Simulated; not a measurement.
## A ladder of settings on liquid Na2CO3 at 1140 K (192 atoms)

One fixed geometry of liquid Na2CO3 at 1140 K (192 atoms) is solved on a ladder of settings. A setting counts as converged where the r.m.s. difference of forces stays under 1 % of the r.m.s. force.

Program: an electronic-structure code. Level of theory: Kohn-Sham DFT, PBE, PAW (set soft_2), plane waves. Results are calculated unless marked as measured.

## 1. Starting point

The cell holds 192 atoms: 32 C, 96 O and 64 Na. Its edges and angles: a = 14.193 Å, b = 14.193 Å, c = 14.193 Å, α = 90.0°, β = 90.0°, γ = 90.0°. 64 Na+, 32 CO3 2- placed at random, at 1.97 g/cm³; overlaps pushed apart, then 10 ps at 1540 K with harmonic planar carbonate ions with charges +1 on C and -1 on O; Joung-Cheatham ions (J. Phys. Chem. B 112, 9020 (2008)); charges of ions scaled by 0.8. Snapshot after 20 ps at 1140 K and fixed volume. The starting density is a measured one.

Before any run, some limits are plain. The network of bonds at the start is that of the classical potential that made the cell, and needn't be the one that DFT or experiment would give. Only the Γ point is sampled in the main run, in a cell whose shortest periodic width is 14 Å.

## 2. Plane-wave single point

The first run fixes the reference, at a cutoff of 420 eV.

input.yaml

```yaml
crystal:
  lattice:
    - [14.19262, 0.0, 0.0]
    - [0.0, 14.19262, 0.0]
    - [0.0, 0.0, 14.19262]
  atoms:
    - { symbol: C, position: [0.48969, 0.00632, 0.59955] }
    - { symbol: O, position: [0.4058, 0.02326, 0.64036] }
    - { symbol: O, position: [0.547, 0.07391, 0.5884] }
    - { symbol: O, position: [0.50378, 0.9229, 0.57756] }
    - { symbol: C, position: [0.95316, 0.20614, 0.39094] }
    - { symbol: O, position: [0.01138, 0.23718, 0.33031] }
    - { symbol: O, position: [0.90801, 0.26923, 0.4362] }
    - { symbol: O, position: [0.93473, 0.11836, 0.41849] }
    - { symbol: C, position: [0.168, 0.49518, 0.77507] }
    - { symbol: O, position: [0.20535, 0.4051, 0.78264] }
    - { symbol: O, position: [0.18758, 0.54821, 0.70743] }
    - { symbol: O, position: [0.13109, 0.52749, 0.84723] }
    - { symbol: C, position: [0.80236, 0.60043, 0.95224] }
    - { symbol: O, position: [0.77333, 0.61108, 0.03755] }
    - { symbol: O, position: [0.88399, 0.5692, 0.94086] }
    - { symbol: O, position: [0.75179, 0.63614, 0.88106] }
    - { symbol: C, position: [0.95087, 0.31779, 0.71933] }
    - { symbol: O, position: [0.87035, 0.3498, 0.70759] }
    - { symbol: O, position: [0.00113, 0.3251, 0.64858] }
    - { symbol: O, position: [0.97744, 0.27182, 0.79292] }
    - { symbol: C, position: [0.75609, 0.76978, 0.16544] }
    - { symbol: O, position: [0.68467, 0.7325, 0.20912] }
    - { symbol: O, position: [0.83956, 0.76464, 0.20322] }
    - { symbol: O, position: [0.74121, 0.81377, 0.08873] }
    - { symbol: C, position: [0.16745, 0.08385, 0.62644] }
    - { symbol: O, position: [0.10618, 0.08282, 0.69742] }
    - { symbol: O, position: [0.17913, 0.01133, 0.57854] }
    - { symbol: O, position: [0.21817, 0.16063, 0.60656] }
    - { symbol: C, position: [0.47043, 0.55439, 0.92843] }
    - { symbol: O, position: [0.40895, 0.6163, 0.9659] }
    - { symbol: O, position: [0.44251, 0.47494, 0.90809] }
    - { symbol: O, position: [0.56706, 0.55763, 0.93311] }
    [... 154 atom lines left out ...]
    - { symbol: Na, position: [0.56647, 0.3704, 0.9078] }
    - { symbol: Na, position: [0.29139, 0.44028, 0.62942] }
    - { symbol: Na, position: [0.78947, 0.15951, 0.44639] }
    - { symbol: Na, position: [0.22806, 0.10428, 0.1016] }
    - { symbol: Na, position: [0.96534, 0.3948, 0.34729] }
    - { symbol: Na, position: [0.39809, 0.85193, 0.67136] }
kpoints:
  mp_grid: { grid: [1, 1, 1] }
hamiltonian:
  xc: pbe
scf:
  occupations: { method: fixed }
output:
  forces: true
  stress: true
  populations: true
  dos:
    method: { smearing: { sigma: 0.15 } }
    de: 0.1
    projected: { site_lists: { C: [C], Na: [Na], O: [O] } }
  eigenvalues: true
  write_density: true
  write_potential: true
  volumetric_format: npy
```

On the command line:

```console
$ dft run input.yaml --threads 16 --pin off --max-ram 31232MiB --backend cpu --events-out ev --progress --plain --runs-dir out
```

Numbers of over 12 decimals in the logs are rounded to 6 here.

The log of the run:

```text
Engine: dft, aarch64-unknown-linux-gnu
Pseudopotentials: kind: paw
Pseudopotential: C, paw, valence charge 4, recommended cutoff 420 eV (normal), C.paw
Pseudopotential: O, paw, valence charge 6, recommended cutoff 420 eV (normal), O.paw
Pseudopotential: Na, paw, valence charge 9, recommended cutoff 420 eV (normal), Na.paw
[... 5 lines on functional and potentials left out ...]
Crystal: 192 atoms, lattice volume = 2858.826 Å³
Basis set: ecut = 420 eV, 55803 PW (Γ), exchange–correlation on 192×192×192 points (8 copies of the dense FFT grid, shifted against one another)
Bands: 832, of which v1, the nominal top of the filled ones, is band 640 counted from 1 (639 counted from 0)
Symmetry: 1 space group operations
Space group: P1 (ITA 1), of the structure as read, at distance tolerance 1.4e-4 Å
k-points: 1
[... 7 lines on functional and potentials left out ...]
Initial density: superposition of atomic densities (neutral atoms: chi_scale 0, normalization atom), corrected by the library's trained network
Initial wavefunctions: pseudopotential atomic-orbital guess
Functional: x = pbe(κ = 0.804, μ = 0.219515), c = pbe(β = 0.066725)
SCF iter   1: F=—  HF=-157687.858025 eV  |F-HF|=—  |Δ(HF+E_count)|=         —  Δρ=2.60e-3  dr2=3.81e-1  ethr=1.77e-3  ⟨swp⟩=5.0  Hψ=2772  notcnv=0  defer=190
preconditioner: auto → Resta (q_TF=auto, 2.386 Å⁻¹)  ε∞=2.4  [insulator: Δε(μ)=1.990 eV  Ē_g=20.044 eV  n_scr=690 (ndim 8)  ℏωp=23.6 eV  f_vac=0.260  ε∞_Penn≈2.4]
SCF iter   2: F=—  HF=-157687.805197 eV  |F-HF|=—  |Δ(HF+E_count)|=   5.28e-2  Δρ=1.44e-3  dr2=9.17e-2  ethr=2.97e-5  ⟨swp⟩=2.0  Hψ=1469  notcnv=0  defer=190
SCF iter   3: F=—  HF=-157687.818277 eV  |F-HF|=—  |Δ(HF+E_count)|=   1.31e-2  Δρ=8.27e-4  dr2=3.25e-2  ethr=7.17e-6  ⟨swp⟩=3.0  Hψ=1004  notcnv=0  defer=190
SCF iter   4: F=—  HF=-157687.820148 eV  |F-HF|=—  |Δ(HF+E_count)|=   1.87e-3  Δρ=3.18e-4  dr2=4.11e-3  ethr=2.54e-6  ⟨swp⟩=3.0  Hψ=1001  notcnv=0  defer=190
SCF iter   5: F=—  HF=-157687.821247 eV  |F-HF|=—  |Δ(HF+E_count)|=   1.10e-3  Δρ=1.60e-4  dr2=6.88e-4  ethr=3.21e-7  ⟨swp⟩=3.0  Hψ=1195  notcnv=0  defer=190
SCF iter   6: F=—  HF=-157687.821478 eV  |F-HF|=—  |Δ(HF+E_count)|=   2.31e-4  Δρ=6.40e-5  dr2=1.13e-4  ethr=5.38e-8  ⟨swp⟩=3.0  Hψ=1150  notcnv=0  defer=190
SCF iter   7: F=—  HF=-157687.821557 eV  |F-HF|=—  |Δ(HF+E_count)|=   7.88e-5  Δρ=2.59e-5  dr2=1.87e-5  ethr=8.81e-9  ⟨swp⟩=3.0  Hψ=1129  notcnv=0  defer=190
SCF iter   8: F=—  HF=-157687.826931 eV  |F-HF|=—  |Δ(HF+E_count)|=   5.37e-3  Δρ=1.09e-5  dr2=3.33e-6  ethr=1.46e-9  ⟨swp⟩=3.0  Hψ=1475  notcnv=0  defer=189
SCF iter   9: F=—  HF=-157687.826934 eV  |F-HF|=—  |Δ(HF+E_count)|=   3.83e-6  Δρ=3.89e-6  dr2=4.67e-7  ethr=2.60e-10  ⟨swp⟩=3.0  Hψ=1222  notcnv=0  defer=189
SCF iter  10: F=—  HF=-157687.826935 eV  |F-HF|=—  |Δ(HF+E_count)|=   6.30e-7  Δρ=2.42e-6  dr2=1.56e-7  ethr=7.81e-12  ⟨swp⟩=19.0  Hψ=7174  notcnv=0
SCF iter  11: F=-157687.826935 eV  HF=-157687.826935 eV  |F-HF|=1.14e-8  |Δ(HF+E_count)|=   3.59e-8  Δρ=7.22e-7  dr2=1.47e-8  ethr=7.81e-12  ⟨swp⟩=9.0  Hψ=5048  notcnv=0
SCF 1 converged in 11 iterations: F = -157687.826935 eV  dr2 = 1.47e-8
  greatest PAW one-centre occupation: 0.999 electrons in one spin orbital (limit 2), on the Na atom at site 159 (counted from 0), in its partial waves of l = 0
WARN: The input density's exchange-correlation potential varies sharply where the density is thin. Do not read a vacuum level from v_tot or v_xc, or from such a field of the output density. On a cell that repeats whose density bears no net charge and no dipole along the vacuum's axis use v_es (v_loc + v_h of the components); [...]
SCF converged after 11 iterations
Free energy (F): -157687.826935 eV
Harris-Foulkes:  -157687.826935 eV  (|F-HF|=1.14e-8)
Internal energy: -157687.826935 eV  (E = F + TS)
E sigma→0 (E₀):  -157687.826935 eV
Fermi energy:    3.101044 eV
--- Per-component energies (eV) ---
  E_band       = -18162.897381
  E_kinetic    = 27601.267397
  E_local      = -144025.632936  (includes V_loc(G=0)·N_el)
  E_nonlocal   = 12878.077061
  E_hartree    = 52890.290162
  E_xc         = -11130.204727
  E_vxc        = -14162.036642  (∫ρ·V_xc dr)
  E_paw        = -35231.591203  (= ΣΔE_a)
  E_vpaw       = -6235.388092  (= ΣTr[D̂ρ^β])
  E_aug_tail   = 0.236941  (compensation charges beyond the density's cutoff)
  E_ewald      = -60670.269631
  E_smearing   = -0.000000  (= −TS)
  E_closure    = -0.000000  (closes the sum)
  Σ components = -157687.826935   (vs F -157687.826935, Δ=0.00e0)
--- Forces (eV/Å), atoms counted from 1 ---
  atom   1  C     -3.34338335     0.11621929     1.55009173
  atom   2  O      0.10608894     0.39628985    -0.79463045
  atom   3  O      0.67365012     1.22880141    -0.40675531
  atom   4  O      1.40535247    -1.95740686    -1.36094042
  atom   5  C     -1.39529786    -1.58767410     1.62687856
  atom   6  O      1.71667225    -1.41944194    -1.66379122
  atom   7  O     -1.53479346     1.92244719     1.17161885
  atom   8  O      1.95734783     0.48770375    -2.09671625
  atom   9  C      2.32222425    -2.61206656     1.39176047
  atom  10  O     -0.24030048     1.59567818    -1.15854521
  atom  11  O      0.19900594     0.68438266    -2.99031856
  atom  12  O     -2.57687035     0.98566066     1.65677673
  atom  13  C     -1.05005935     2.05034313     0.56487094
  atom  14  O     -1.24282298    -0.19095112     0.67349047
[...]
atom 191  Na     0.07099455    -0.10596689     0.09051846
  atom 192  Na     0.15524243    -0.43041785     0.39210149
  max |Σ_I F_I| component: 1.25e-4 eV/Å
--- Stress (GPa, compression-positive) ---
        3.335516      -0.068668      -0.060916
       -0.068668       2.669438       0.443526
       -0.060916       0.443526       3.378947
  P = ⅓ Tr σ = 3.1280 GPa (31.280 kbar)
--- Band table (eV) ---
  k-point 0: bands = ["-50.2188", "-49.9299", "-49.6935", "-49.4991", [... 816 levels ...], "12.5247", "12.5801", "12.5992", "12.6213", "12.6369", "12.6870", "12.7134", "12.7296", "12.7499", "12.7776", "12.8095", "12.8431"]
--- Löwdin populations: 192 sites ---
  site symbol       q [e]
     0      C      3.3769
     1      O      6.7211
     2      O      6.6437
[...]
191     Na      8.2092
  spilling = 0.006686 (of n_electrons = 1280.000000)
```

It took 61 s on 16 threads of Arm Neoverse V1, shared host; peak memory 5.3 GiB.

The program notes that the exchange-correlation potential is rough where the density is thin.

Numbers from this run:

```
free energy                                      : -157687.8269 eV
free energy per atom                             : -821.2908 eV/atom
SCF cycles                                       : 11
pressure                                         : 3.128 GPa
r.m.s. force component                           : 2.089 eV/Å
longest force                                    : 15.28 eV/Å
Fermi energy                                     : 3.101 eV
gap (highest filled to lowest empty level) : 1.595 eV
spilling of the projection                       : 0.006686
```

The r.m.s. force component of 2.1 eV/Å and the pressure of 3.1 GPa set the scale for the differences below.

## 3. Own harder PAW set (930 eV)

The potentials are swapped, which tests an error that a higher cutoff doesn't remove. Both sets freeze the same number of core electrons. Besides, the cutoff goes from 420 to 930 eV.

This step: Kohn-Sham DFT, PBE, PAW (dft set), plane waves.

input.yaml, as its differences from that of step 2:

```diff
@@ -11,2 +11,3 @@
   xc: pbe
+  pseudopotentials: { kind: paw, source: dft }
 scf:
@@ -22,4 +23 @@
   eigenvalues: true
-  write_density: true
-  write_potential: true
-  volumetric_format: npy
```

The log of the run:

```text
[...]
Crystal: 192 atoms, lattice volume = 2858.826 Å³
Basis set: ecut = 930 eV, 184115 PW (Γ), exchange–correlation on 320×320×320 points (8 copies of the dense FFT grid, shifted against one another)
Bands: 832, of which v1, the nominal top of the filled ones, is band 640 counted from 1 (639 counted from 0)
Symmetry: 1 space group operations
[...]
k-points: 1
[...]
SCF iter   1: F=—  HF=-157795.989642 eV  |F-HF|=—  |Δ(HF+E_count)|=         —  Δρ=1.17e-1  dr2=2.50e2  ethr=3.10e-3  ⟨swp⟩=5.0  Hψ=2637  notcnv=0  defer=189
[...]
SCF iter  13: F=—  HF=-157689.441101 eV  |F-HF|=—  |Δ(HF+E_count)|=   9.17e-7  Δρ=3.41e-6  dr2=3.14e-7  ethr=8.42e-11  ⟨swp⟩=2.0  Hψ=1217  notcnv=0  defer=190
SCF iter  14: F=-157689.441101 eV  HF=-157689.441101 eV  |F-HF|=1.21e-8  |Δ(HF+E_count)|=   5.48e-8  Δρ=1.34e-6  dr2=5.30e-8  ethr=7.81e-12  ⟨swp⟩=15.0  Hψ=4966  notcnv=0
SCF 1 converged in 14 iterations: F = -157689.441101 eV  dr2 = 5.30e-8
[...]
SCF converged after 14 iterations
Free energy (F): -157689.441101 eV
[...]
Internal energy: -157689.441101 eV  (E = F + TS)
E sigma→0 (E₀):  -157689.441101 eV
Fermi energy:    2.952545 eV
[...]
Σ components = -157689.441101   (vs F -157689.441101, Δ=0.00e0)
--- Forces (eV/Å), atoms counted from 1 ---
  atom   1  C     -3.33302543     0.11355302     1.54449271
  atom   2  O      0.09983185     0.39715176    -0.79246777
  atom   3  O      0.67209501     1.22941196    -0.40455139
  atom   4  O      1.40604076    -1.95685969    -1.36275012
[...]
atom 192  Na     0.15315500    -0.43093812     0.39345306
  max |Σ_I F_I| component: 1.99e-4 eV/Å
--- Stress (GPa, compression-positive) ---
        3.372680      -0.067949      -0.060392
       -0.067949       2.704710       0.448102
       -0.060392       0.448102       3.413705
  P = ⅓ Tr σ = 3.1637 GPa (31.637 kbar)
--- Band table (eV) ---
[...]
--- Löwdin populations: 192 sites ---
  site symbol       q [e]
     0      C      3.3479
     1      O      6.7274
     2      O      6.6531
[...]
191     Na      8.2096
  spilling = 0.006702 (of n_electrons = 1280.000000)
```

The job ended after 3 min (16 threads; peak memory 16 GiB).

Keys that differ from the reference: hamiltonian.pseudopotentials.kind = "paw" and hamiltonian.pseudopotentials.source = "dft".

Forces differ from the reference by 9.3 meV/Å r.m.s., 0.44 % of their size; the pressure by +0.036 GPa. It took 3 min and 14 cycles; the reference's time can't be set against it, since the two runs asked for unlike analyses.

## 4. Dispersion D3(BJ)

Semilocal functionals miss long-range dispersion, so a term for it is added. Such a term doesn't depend on the density, so the levels stay.

This step: Kohn-Sham DFT, PBE+D3(BJ), PAW (set soft_2), plane waves.

input.yaml, as its differences from that of step 3:

```diff
@@ -11,3 +11,3 @@
   xc: pbe
-  pseudopotentials: { kind: paw, source: dft }
+  dispersion: d3bj
 scf:
@@ -19,3 +19,3 @@
   dos:
-    method: { smearing: { sigma: 0.15 } }
+    method: { smearing: { sigma: 0.1 } }
     de: 0.1
```

The log of the run:

```text
[...]
Crystal: 192 atoms, lattice volume = 2858.826 Å³
Basis set: ecut = 420 eV, 55803 PW (Γ), exchange–correlation on 192×192×192 points (8 copies of the dense FFT grid, shifted against one another)
Bands: 832, of which v1, the nominal top of the filled ones, is band 640 counted from 1 (639 counted from 0)
Symmetry: 1 space group operations
[...]
k-points: 1
[...]
SCF iter   1: F=—  HF=-157710.293590 eV  |F-HF|=—  |Δ(HF+E_count)|=         —  Δρ=2.60e-3  dr2=3.81e-1  ethr=1.77e-3  ⟨swp⟩=5.0  Hψ=2772  notcnv=0  defer=190
[...]
SCF iter  10: F=—  HF=-157710.262501 eV  |F-HF|=—  |Δ(HF+E_count)|=   6.31e-7  Δρ=2.42e-6  dr2=1.56e-7  ethr=7.81e-12  ⟨swp⟩=14.0  Hψ=4717  notcnv=0
SCF iter  11: F=-157710.262501 eV  HF=-157710.262501 eV  |F-HF|=1.15e-8  |Δ(HF+E_count)|=   3.51e-8  Δρ=7.21e-7  dr2=1.46e-8  ethr=7.81e-12  ⟨swp⟩=5.0  Hψ=2821  notcnv=0
SCF 1 converged in 11 iterations: F = -157710.262501 eV  dr2 = 1.46e-8
[...]
SCF converged after 11 iterations
Free energy (F): -157710.262501 eV
[...]
Internal energy: -157710.262501 eV  (E = F + TS)
E sigma→0 (E₀):  -157710.262501 eV
Fermi energy:    3.101044 eV
[...]
Σ components = -157710.262501   (vs F -157710.262501, Δ=0.00e0)
--- Forces (eV/Å), atoms counted from 1 ---
  atom   1  C     -3.33838659     0.11960751     1.55447023
  atom   2  O      0.10709358     0.40134099    -0.78982601
  atom   3  O      0.67463039     1.23282502    -0.40555556
  atom   4  O      1.41003334    -1.95895804    -1.36061983
[...]
atom 192  Na     0.15654191    -0.43299904     0.39160973
  max |Σ_I F_I| component: 1.23e-4 eV/Å
--- Stress (GPa, compression-positive) ---
        2.073347      -0.070673      -0.059797
       -0.070673       1.411325       0.444799
       -0.059797       0.444799       2.113610
  P = ⅓ Tr σ = 1.8661 GPa (18.661 kbar)
--- Band table (eV) ---
[...]
--- Löwdin populations: 192 sites ---
  site symbol       q [e]
     0      C      3.3769
     1      O      6.7211
     2      O      6.6437
[...]
191     Na      8.2092
  spilling = 0.006686 (of n_electrons = 1280.000000)
```

The job ended after 54 s (16 threads; peak memory 5.3 GiB; 13 min of CPU time).

Forces differ from the reference by 4.2 meV/Å r.m.s., 0.20 % of their size; the pressure by -1.3 GPa.

(Continued in part 2 of 4.)

[Logs are printed without paths, hosts, clocks, repeated set-up lines and the standing remarks that a program may print on its own settings, such as how far it seeks lower states.]

[Hosts, paths, dates, database ids (printed as entryN), source tags and the programs' standing remarks are cut or masked in the printed files.]
